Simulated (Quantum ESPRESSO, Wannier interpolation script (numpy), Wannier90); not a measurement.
# Strain and the Hall conductivities of HfCo, part 2 of 2

Aim: follow the Hall conductivities of HfCo as the cell is strained.

Quantum ESPRESSO and Wannier90; PBE, plane waves, spinors with spin–orbit coupling; Wannier interpolation.

So far. Step 7 (Self-consistent run, Quantum ESPRESSO): The run ends ferromagnetic, in the typed pattern.

## Step 8: Wannier90

Level of this step: PBE plane-wave DFT on spinors with spin-orbit coupling, PseudoDojo norm-conserving fully relativistic potentials; Wannier functions (Wannier90).

Wannier90 is run for this member, with no localisation steps.

The input, w.win:

```
num_wann = 36
num_bands = 74
exclude_bands = 1-16
dis_win_max = 58.62
dis_froz_max = 20.07
dis_num_iter = 100
dis_conv_tol = 1e-7
dis_mix_ratio = 0.8
num_iter = 0
conv_tol = 1e-6
conv_window = 4
num_print_cycles = 50
guiding_centres = true
spinors = true
spn_formatted = true
write_u_matrices = true
begin projections
f=0.500000,0.500000,0.500000:s;p;d
f=0.000000,0.000000,0.000000:s;p;d
end projections
begin unit_cell_cart
ang
 3.22924398 0.00000000 0.00000000
 0.00000000 3.22924398 0.00000000
 0.00000000 0.00000000 3.03744000
end unit_cell_cart
begin atoms_frac
Hf 0.50000000 0.50000000 0.50000000
Co 0.00000000 0.00000000 0.00000000
end atoms_frac
mp_grid = 4 4 5
begin kpoints
 0.0000000000 0.0000000000 0.0000000000
 0.0000000000 0.0000000000 0.2000000000
 0.0000000000 0.0000000000 0.4000000000
 ... (the rest of the uniform mesh)
end kpoints
```

On the command line:

```bash
OMP_NUM_THREADS=1 mpirun -n 4 wannier90.x w > wannier90.out
```

What it wrote:

```text
[excerpt: banners, tables of k-points and intermediate centres left out]
                                    SYSTEM
                                    ------
                              Lattice Vectors (Ang)
                    a_1     3.229244   0.000000   0.000000
                    a_2     0.000000   3.229244   0.000000
                    a_3     0.000000   0.000000   3.037440
                   Unit Cell Volume:      31.67447  (Ang^3)
                        Reciprocal-Space Vectors (Ang^-1)
                    b_1     1.945714   0.000000   0.000000
[...]
 All done: wannier90 exiting
```

This step gave:

```yaml
gauge_invariant_spread: 28.92 Å²
diagonal_spread: 6.95e-4 Å²
off_diagonal_spread: 22.12 Å²
total_spread: 51.04 Å²
```

Interpolated by postw90 (geninterp) along a path through the zone, the model misses the run's bands near the Fermi energy by 16 meV r.m.s. (81 meV at most).

## Step 9: Berry-phase sums

The same sums are made on Wannier90's model.

The input, berry.in:

```
seed = w
model = wannier90
reduce_mesh = true
fermi_energy = 17.07450
temperature = 200
threads = 4
electrons = 13
moments = 0.000 -0.000 -0.056  0.000 0.000 0.890
meshes = 28 28 35  60 60 75  92 92 115
outer_window = 8.65 58.62
frozen_window = 8.65 20.07
l_leaves_out = 2 5  # p shells of the metals
broadening = 0.05
plane = -0.0 -0.5 -0.5  0 1 0  0 0 1
plane_points = 61
node_window = 0.2
node_mesh = 14
```

On the command line:

```bash
python berry.py berry.in
```

What it wrote:

```text
Wannier interpolation of Berry-phase quantities

 bands 74, functions 36, k-points 80 (4 4 5), neighbours 6
 states in the outer window: 64 to 73; frozen: 16 to 22
 subspace: Omega_I = 28.9212 A^2 [...]; least singular value of the projections 4.97e-02; [...]; share on the trial orbitals 0.9636
 total spread 51.0417 A^2
   n      centre (A)                     spread (A^2)
   1    1.6146    1.6146    1.5187     2.3554
   2    1.6146    1.6146    1.5187     2.3456
   3    1.6146    1.6146    1.5187     2.5667
   4    1.6146    1.6146    1.5187     2.5368
   5    1.6146    1.6146    1.5187     2.4660
   6    1.6146    1.6146    1.5187     2.4566
[...]
sums are averaged over 16 operations of the point group (8 with time reversal)
 Fermi level of the model for 13 electrons at 200 K: 17.0378 eV (-37 meV from the typed one)
 model ready after 9 s

 anomalous Hall conductivity at the Fermi level (S/cm)
   mesh            T = 0: yz          zx          xy    |  T: yz          zx          xy       seconds   points summed
   28   28   35          0.0         0.0       -41.4  |         0.0         0.0        93.6      16.6     27440
   60   60   75          0.0         0.0       -13.6  |         0.0         0.0        56.1      14.0     23040
   92   92  115          0.0         0.0        25.6  |         0.0         0.0        79.8      46.1     74880
 mesh 28 28 35: spin Hall z:xy x:yz y:zx     419.8     476.9     501.9; orbital    2764.4    2687.5    2786.2; Nernst   0.000   0.000   2.844
 mesh 60 60 75: spin Hall z:xy x:yz y:zx     432.2     400.2     521.0; orbital    2744.6    2691.9    2775.0; Nernst   0.000   0.000   2.566
 mesh 92 92 115: spin Hall z:xy x:yz y:zx     428.9     413.8     512.7; orbital    2746.5    2693.7    2785.4; Nernst   0.000   0.000   2.339
 largest part removed by the averaging on the shifted mesh 28 28 35 (noise of model and mesh): ahc 5, shc 28, ohc 75

 at the Fermi level, T = 200 K: states below 13.000, density of states 2.195 /eV a cell
 anomalous Nernst conductivity yz zx xy (A/(m K)):     0.000     0.000     2.339
 plasma energies xx yy zz (eV):    4.874    4.874    4.683
 spin moment of the model (muB):    0.000    0.000    0.767
 orbital moment about the atoms (muB):   0.0000   0.0000   0.0675
 spin Hall conductivity ((hbar/e) S/cm); rows current, columns field
   x         0.0        0.0        0.0
             0.0        0.0      413.8
             0.0     -512.7        0.0
   y         0.0        0.0     -413.8
             0.0        0.0        0.0
           512.7        0.0        0.0
   z         0.0      428.9        0.0
          -428.9        0.0        0.0
             0.0        0.0        0.0
 orbital (atom-centred) Hall conductivity ((hbar/e) S/cm); rows current, columns field
   x         0.0        0.0        0.0
             0.0        0.0     2693.7
             0.0    -2785.4        0.0
   y         0.0        0.0    -2693.7
             0.0        0.0        0.0
          2785.4        0.0        0.0
   z         0.0     2746.5        0.0
         -2746.5        0.0        0.0
             0.0        0.0        0.0
[...]
curvature map on 61 x 61 points: largest |Omega| x y z (A^2)        0.0       14.7       24.1

 touching points of neighbouring bands within 0.2 eV: 40 found (6 s; the search isn't exhaustive)
    k (fractional)              lower band  E-EF (eV)  Chern number
  -0.4910   0.5000   0.0286       13       0.001 line or unresolved
   0.0026   0.0026  -0.4252       14      -0.184 line or unresolved
  -0.4132  -0.5000   0.1555       14      -0.049 line or unresolved
  -0.5000  -0.4132   0.1555       14      -0.049 line or unresolved
  -0.2556  -0.5000   0.3297       14      -0.037 line or unresolved
  -0.5000  -0.2556   0.3297       14      -0.037 line or unresolved
   0.0000   0.0000  -0.4160       13      -0.158 line or unresolved
  -0.4970   0.1631   0.0000       14      -0.036 line or unresolved
   0.1631  -0.4970   0.0000       14      -0.036 line or unresolved
   0.0000   0.0000   0.4160       13      -0.158 line or unresolved
   0.5000  -0.4132  -0.1555       14      -0.049 line or unresolved
  -0.4132   0.5000  -0.1555       14      -0.049 line or unresolved
  -0.5000  -0.4315   0.0161       12      -0.088 line or unresolved
  -0.4315   0.5000   0.0161       12      -0.088 line or unresolved
   0.0029   0.0029   0.4251       14      -0.184 line or unresolved
   0.5000   0.4132   0.1555       14      -0.049 line or unresolved
   0.4132   0.5000   0.1555       14      -0.049 line or unresolved
   0.5000   0.0000  -0.1468       15       0.098 line or unresolved
   0.0000   0.5000  -0.1468       15       0.098 line or unresolved
   0.5000  -0.4315  -0.0161       12      -0.088 line or unresolved
   0.0000   0.5000   0.1468       15       0.098 line or unresolved
   0.5000   0.0000   0.1468       15       0.098 line or unresolved
  -0.4999  -0.1212  -0.5000       11      -0.107 line or unresolved
  -0.1212  -0.4999  -0.5000       11      -0.107 line or unresolved
   0.4447  -0.2954  -0.2397       14       0.093 line or unresolved
  -0.2954   0.4447  -0.2397       14       0.093 line or unresolved
   0.2954   0.4447   0.2397       14       0.093 line or unresolved
   0.4447   0.2954   0.2397       14       0.093 line or unresolved
  -0.4080   0.1827   0.0000       14       0.144 line or unresolved
   0.1827  -0.4080   0.0000       14       0.144 line or unresolved
  -0.2556   0.5000  -0.3297       14      -0.037 line or unresolved
   0.5000  -0.2556  -0.3297       14      -0.037 line or unresolved
  -0.4447   0.2954  -0.2397       14       0.093 line or unresolved
   0.2954  -0.4447  -0.2397       14       0.093 line or unresolved
   0.2556  -0.5000   0.3297       14      -0.037 line or unresolved
  -0.5000   0.2556   0.3297       14      -0.037 line or unresolved
   0.2556  -0.5000  -0.3297       14      -0.037 line or unresolved
  -0.5000   0.2556  -0.3297       14      -0.037 line or unresolved
  -0.2954  -0.4447   0.2397       14       0.093 line or unresolved
  -0.4447  -0.2954   0.2397       14       0.093 line or unresolved

 done after 97 s
```

Elapsed: 97 s, on 4 threads; peak memory 0.43 GiB.

Counting electrons on the dense mesh moves the Fermi energy by -37 meV from the typed one; the mesh and smearing of the self-consistent run and the miss of the model all enter. All sums of the script use the moved value.

The model follows the run's bands within 1.5 eV of the Fermi energy to 16 meV r.m.s. and 81 meV at worst, inside the 50 and 400 meV that were set as limits.

On the meshes from coarse to fine the Hall conductivity along the spin axis at 200 K reads 94, 56 and 80 S/cm. The last step changes it by about 30 %, so the sum is not converged.

On the meshes from coarse to fine the spin Hall component z:xy at 200 K reads 420, 432 and 429 (hbar/e) S/cm. The last step changes it by under 1 %, so at the Fermi energy the sum has settled for this model.

## Step 10: Summary of results

```
comparison : none obtained
```

In words: Fewer than two runs gave values that stand (unstrained: the model could not be checked on a path, volume strain -0.030: the model could not be checked on a path, axial strain +0.020: the model could not be checked on a path and volume strain -0.060: the model could not be checked on a path), so the series gives no comparison. In doubt for axial strain -0.040: the Hall value (not converged in the mesh).

[Logs and program files are shortened in this print: banners, set-up blocks, solver, clock and traceback lines can be left out without a mark of their own.]

[Logs are printed without paths, hosts, clocks, repeated set-up lines and the standing remarks that a program may print on its own settings, such as how far it seeks lower states.]

[Hosts, paths, dates, database ids (printed as entryN), source tags and the programs' standing remarks are cut or masked in the printed files.]

[Where a cell is said to come from a database of computed structures, the database is the Materials Project.]

[Lattice constants of own cells that a recipe calls measured were typed without a cited source.]

[This study's Quantum ESPRESSO runs used version 7.5.]
